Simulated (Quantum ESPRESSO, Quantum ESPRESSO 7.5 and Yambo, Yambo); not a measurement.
# Quasiparticle gap of Diamond (Fd-3m, 2 atoms a cell) in Yambo

How does a plane-wave GW calculation on Diamond (Fd-3m, 2 atoms a cell) run from the first input to the gap?

Calculated with Quantum ESPRESSO 7.5 and Yambo 5.3.0; PBE and many-body steps on it, plane waves.

**What was measured.**

- Gap 5.47 eV: experimental band gap used as input; bulk crystal (quoted in “Enhanced Electron Emission Performance and Air‐Surface Stability in ScO‐Terminated Diamond for Thermionic Energy Converters”, 2024, pmc:11600692).

- Gap 5.5 eV: band gap, experimental literature value; bulk crystal (quoted in “Fermi level pinning by defects can explain the large reported carbon 1s binding energy variations in diamond”, 2019, arxiv:1902.02958).

Report form: the programs' logs are mostly left out.

### Step 1. Starting point

The structure is cubic, space group Fd-3m (No. 227). Conventional cell: a = 3.567 Å, b = 3.567 Å, c = 3.567 Å, α = 90.00°, β = 90.00°, γ = 90.00°. Nearest to C lie 4 C at 1.54 Å.

The cell and positions come from the Crystallography Open Database and are kept as given unless a step says otherwise.

### Step 2. Ground state

This step: Quantum ESPRESSO 7.5; DFT, PBE, plane waves, norm-conserving pseudopotentials.

The ground-state density comes first.

Contents of pw.in:

```
&control
  calculation = 'scf'
  prefix = 'x'
  outdir = 'o'
  pseudo_dir = 'pseudo'
/
&system
  ibrav = 0
  nat = 2
  ntyp = 1
  ecutwfc = 74.0
  nbnd = 9
  force_symmorphic = .true.
/
&electrons
  conv_thr = 1e-10
  electron_maxstep = 80
  mixing_beta = 0.5
/
ATOMIC_SPECIES
  C 12.011 C.upf
CELL_PARAMETERS angstrom
  -0.0000000000 1.7833700000 1.7833700000
  1.7833700000 -0.0000000000 1.7833700000
  1.7833700000 1.7833700000 0.0000000000
ATOMIC_POSITIONS crystal
  C 0.0000000000 0.0000000000 0.0000000000
  C 0.2500000000 0.2500000000 0.2500000000
K_POINTS automatic
  10 10 10 0 0 0
```

Launch:

```sh
$ OMP_NUM_THREADS=1 mpirun -n 8 pw.x -nk 8 -in pw.in > pw.out
```

Elapsed: 2.1 s, on 8 MPI ranks of Arm Neoverse N1, shared host; peak memory 0.34 GiB; 16 s of CPU time.

This step gave:

| Property | Result |
| --- | --- |
| total energy | -327.5613 eV |
| gap | 4.229 eV |
| k of the valence top | 0, 0, 0 |
| k of the conduction bottom | 0, 0.4, 0.4 |
| least direct gap | 5.626 eV |

The gap is indirect, with the least direct gap 1.40 eV higher.

### Step 3. Bands along the symmetry lines

Levels along a band path, at the cheap level, show where the edges lie and whether the meshes to come will hold them.

Contents of pw.in:

```
&control
  calculation = 'bands'
  prefix = 'x'
  outdir = 'o'
  pseudo_dir = 'pseudo'
/
&system
  ibrav = 0
  nat = 2
  ntyp = 1
  ecutwfc = 74.0
  nbnd = 10
  force_symmorphic = .true.
/
&electrons
  conv_thr = 1e-9
  electron_maxstep = 80
  diago_full_acc = .true.
  diago_thr_init = 5e-6
/
ATOMIC_SPECIES
  C 12.011 C.upf
CELL_PARAMETERS angstrom
  -0.0000000000 1.7833700000 1.7833700000
  1.7833700000 -0.0000000000 1.7833700000
  1.7833700000 1.7833700000 0.0000000000
ATOMIC_POSITIONS crystal
  C 0.0000000000 0.0000000000 0.0000000000
  C 0.2500000000 0.2500000000 0.2500000000
K_POINTS crystal
  50
  0.00000000 0.00000000 0.00000000 1
  0.06250000 0.00000000 0.06250000 1
  0.12500000 0.00000000 0.12500000 1
  0.18750000 0.00000000 0.18750000 1
  0.25000000 0.00000000 0.25000000 1
  0.31250000 0.00000000 0.31250000 1
  0.37500000 0.00000000 0.37500000 1
  0.43750000 0.00000000 0.43750000 1
  0.50000000 0.00000000 0.50000000 1
  0.51562500 0.03125000 0.51562500 1
  0.53125000 0.06250000 0.53125000 1
  0.54687500 0.09375000 0.54687500 1
  0.56250000 0.12500000 0.56250000 1
  0.57812500 0.15625000 0.57812500 1
  0.59375000 0.18750000 0.59375000 1
  0.60937500 0.21875000 0.60937500 1
  0.62500000 0.25000000 0.62500000 1
  0.37500000 0.37500000 0.75000000 1
  0.32812500 0.32812500 0.65625000 1
  0.28125000 0.28125000 0.56250000 1
  0.23437500 0.23437500 0.46875000 1
  0.18750000 0.18750000 0.37500000 1
  0.14062500 0.14062500 0.28125000 1
  0.09375000 0.09375000 0.18750000 1
  0.04687500 0.04687500 0.09375000 1
  0.00000000 0.00000000 0.00000000 1
  0.06250000 0.06250000 0.06250000 1
  0.12500000 0.12500000 0.12500000 1
  0.18750000 0.18750000 0.18750000 1
  0.25000000 0.25000000 0.25000000 1
  0.31250000 0.31250000 0.31250000 1
  0.37500000 0.37500000 0.37500000 1
  0.43750000 0.43750000 0.43750000 1
  0.50000000 0.50000000 0.50000000 1
  0.50000000 0.46875000 0.53125000 1
  0.50000000 0.43750000 0.56250000 1
  0.50000000 0.40625000 0.59375000 1
  0.50000000 0.37500000 0.62500000 1
  0.50000000 0.34375000 0.65625000 1
  0.50000000 0.31250000 0.68750000 1
  0.50000000 0.28125000 0.71875000 1
  0.50000000 0.25000000 0.75000000 1
  0.50000000 0.21875000 0.71875000 1
  0.50000000 0.18750000 0.68750000 1
  0.50000000 0.15625000 0.65625000 1
  0.50000000 0.12500000 0.62500000 1
  0.50000000 0.09375000 0.59375000 1
  0.50000000 0.06250000 0.56250000 1
  0.50000000 0.03125000 0.53125000 1
  0.50000000 0.00000000 0.50000000 1
```

The job ended after 1.3 s (8 MPI ranks; peak memory 0.05 GiB).

Numbers from this step:

```yaml
gap: 4.190 eV
k_of_the_valence_top: 0, 0, 0
k_of_the_conduction_bottom: 0.375, 0, 0.375
least_direct_gap: 5.626 eV
```

The gap is 4.190 eV, −0.039 eV from the run before at this level.

Electronic bands along the path, in eV, zero at the top of the highest filled band; v1 is the highest filled band, c1 the lowest empty one:

```
    point      v4      v3     v2     v1     c1     c2     c3     c4
        Γ  -21.49    0.00   0.00   0.00   5.63   5.63   5.63  13.33
  halfway  -19.21   -4.52  -4.13  -4.13   4.49  10.32  11.62  11.62
        X  -12.78  -12.78  -6.32  -6.32   4.83   4.83  16.82  16.82
  halfway  -12.69  -12.52  -7.58  -6.08   5.06   6.73  16.13  16.47
        U  -12.99  -11.74  -9.33  -5.38   5.74  10.80  14.39  15.64
jump to K  -12.99  -11.74  -9.33  -5.38   5.74  10.80  14.39  15.64
  halfway  -18.93   -6.52  -5.57  -1.75   8.19   8.69  10.10  13.68
        Γ  -21.49    0.00   0.00   0.00   5.63   5.63   5.63  13.33
  halfway  -19.77   -6.60  -1.75  -1.75   7.83   7.83   8.19  14.64
        L  -15.71  -13.39  -2.81  -2.81   8.52   8.52   8.89  15.71
  halfway  -14.70  -12.38  -6.32  -4.70   8.36   9.50  13.08  14.89
        W  -11.99  -11.99  -8.33  -8.33  10.68  10.68  12.35  12.35
  halfway  -12.44  -12.44  -7.33  -7.33   6.93   6.93  15.58  15.58
        X  -12.78  -12.78  -6.32  -6.32   4.83   4.83  16.82  16.82
```

### Step 4. Empty states on the mesh, 8×8×8 mesh, 29 bands

The sums over transitions need many empty states on a uniform mesh; this step solves for them.

Contents of pw.in:

```
&control
  calculation = 'nscf'
  prefix = 'x'
  outdir = 'o'
  pseudo_dir = 'pseudo'
/
&system
  ibrav = 0
  nat = 2
  ntyp = 1
  ecutwfc = 74.0
  nbnd = 29
  force_symmorphic = .true.
/
&electrons
  conv_thr = 1e-9
  electron_maxstep = 80
  diago_full_acc = .true.
  diago_thr_init = 5e-6
/
ATOMIC_SPECIES
  C 12.011 C.upf
CELL_PARAMETERS angstrom
  -0.0000000000 1.7833700000 1.7833700000
  1.7833700000 -0.0000000000 1.7833700000
  1.7833700000 1.7833700000 0.0000000000
ATOMIC_POSITIONS crystal
  C 0.0000000000 0.0000000000 0.0000000000
  C 0.2500000000 0.2500000000 0.2500000000
K_POINTS automatic
  8 8 8 0 0 0
```

Launch:

```sh
$ OMP_NUM_THREADS=1 mpirun -n 8 pw.x -nk 4 -in pw.in > pw.out
```

Wall time 1.9 s (8 MPI ranks); peak memory 0.05 GiB; 14 s of CPU time.

This step gave:

* gap: 4.190 eV
* k of the valence top: 0, 0, 0
* k of the conduction bottom: 0, 0.375, 0.375
* least direct gap: 5.626 eV
* k points computed: 29
* lowest point of the top converged band, above the valence top: 78.1825 eV

On this mesh the gap is 4.190 eV.

### Step 5. Conversion and set-up

This step: Yambo 5.3.0; conversion and set-up on PBE, plane waves, norm-conserving pseudopotentials.

The states are converted to the many-body program's format and the q mesh is built.

Launch:

```sh
$ (cd o/x.save; p2y > p2y.log; mv SAVE ../..); yambo > setup.log
```

### Step 6. Screening and self-energy, 8×8×8 mesh, 29 bands, screening to 129.3 eV

Now the one-shot GW correction: screening in the RPA, then the self-energy of the levels asked for.

This step: G0W0 on PBE, plane waves, norm-conserving pseudopotentials.

Contents of gw1.in:

```
HF_and_locXC
gw0
dyson
ppa
em1d
rim_cut
RandQpts= 1000000
RandGvec= 1 RL
EXXRLvcs= 74 Ry
VXCRLvcs= 296 Ry
Chimod= "HARTREE"
% BndsRnXp
 1 | 29 |
%
NGsBlkXp= 9.5 Ry
% LongDrXp
 1 | 1 | 1 |
%
% GbndRnge
 1 | 29 |
%
DysSolver= "n"
ExtendOut
PPAPntXp= 27.21138 eV
% QPkrange
 1 | 29 | 2 | 6 |
%
```

Launch:

```sh
$ OMP_NUM_THREADS=1 mpirun -n 8 yambo -F gw1.in -J gw1 -C gw1 > gw1.log
```

This step gave:

* G0W0 gap on the mesh: 5.393 eV
* starting gap on the mesh: 4.190 eV
* k of the valence top: 0, 0, 0
* k of the conduction bottom: 0, 0.375, 0.375
* least direct G0W0 gap on the computed points: 7.368 eV
* Z at the valence top: 0.8335
* Z at the conduction bottom: 0.8433

The gap on the mesh goes from 4.19 eV to 5.39 eV, a correction of +1.20 eV. The start differs from the 4.23 eV found before because the two sample other k points.

Limits: finite bands, cutoff and mesh. v1 is the top filled band, c1 the lowest empty one. Levels before and after the correction, in eV, zero at the valence-band top of each column:

```
           conduction bottom  valence top
Kohn-Sham               4.19         0.00
     G0W0               5.39         0.00
```

```
                           level  energy (eV)
Kohn-Sham                Γ v3-v1        0.000
Kohn-Sham                Γ c1-c2        5.626
Kohn-Sham     (0 0.375 0.375) v3       -8.593
Kohn-Sham  (0 0.375 0.375) v2-v1       -5.754
Kohn-Sham     (0 0.375 0.375) c1        4.190
Kohn-Sham     (0 0.375 0.375) c2        6.803
     G0W0                Γ v3-v1        0.000
     G0W0                Γ c1-c2        7.368
     G0W0     (0 0.375 0.375) v3       -9.448
     G0W0  (0 0.375 0.375) v2-v1       -6.199
     G0W0     (0 0.375 0.375) c1        5.393
     G0W0     (0 0.375 0.375) c2        7.976
```

### Step 7. Where the time went

Times are wall times on the hardware named with each run, good to a factor of about two.

```
                          step   time  memory (GiB)
                  ground state  2.1 s          0.34
bands along the symmetry lines  1.3 s          0.05
      empty states on the mesh  1.9 s          0.05
```

### Step 8. Outcome

```
PBE gap              : 4.19 eV, indirect
G0W0 gap on the mesh : 5.39 eV
GW settings          : 8×8×8 mesh, 29 bands, screening to 129.3 eV, Godby-Needs plasmon pole
known limits         : not at the basis limit
```

In words: G0W0 moves the gap on the mesh from 4.19 eV to 5.39 eV (+1.20 eV), with Z of 0.83 and 0.84 at the edges. The dearest step here is «screening and self-energy». Against experiment, by G0W0@PBE: the gap of 5.39 eV lies −0.08 eV from the measured 5.47 eV (kind not stated, quoted 2024); the gap of 5.39 eV lies −0.11 eV from the measured 5.5 eV (kind not stated, quoted 2019). The calculation has static nuclei and no excitons; a measured gap holds zero-point and thermal motion, which mostly lowers it. Bands and cutoff are finite, so the gap is not at the basis limit. The miss can reach some tenths of an eV and take either sign; the mesh is an error of its own.

[Paths, hosts, dates, memory and timing lines, banners, echoed tables and standing remarks are left out of the program output.]

[Logs are printed without paths, hosts, clocks, repeated set-up lines and the standing remarks that a program may print on its own settings, such as how far it seeks lower states.]

[Runs of the session that timed out or met a known fault of the program may be left out.]

[Hosts, paths, dates, database ids (printed as entryN), source tags and the programs' standing remarks are cut or masked in the printed files.]
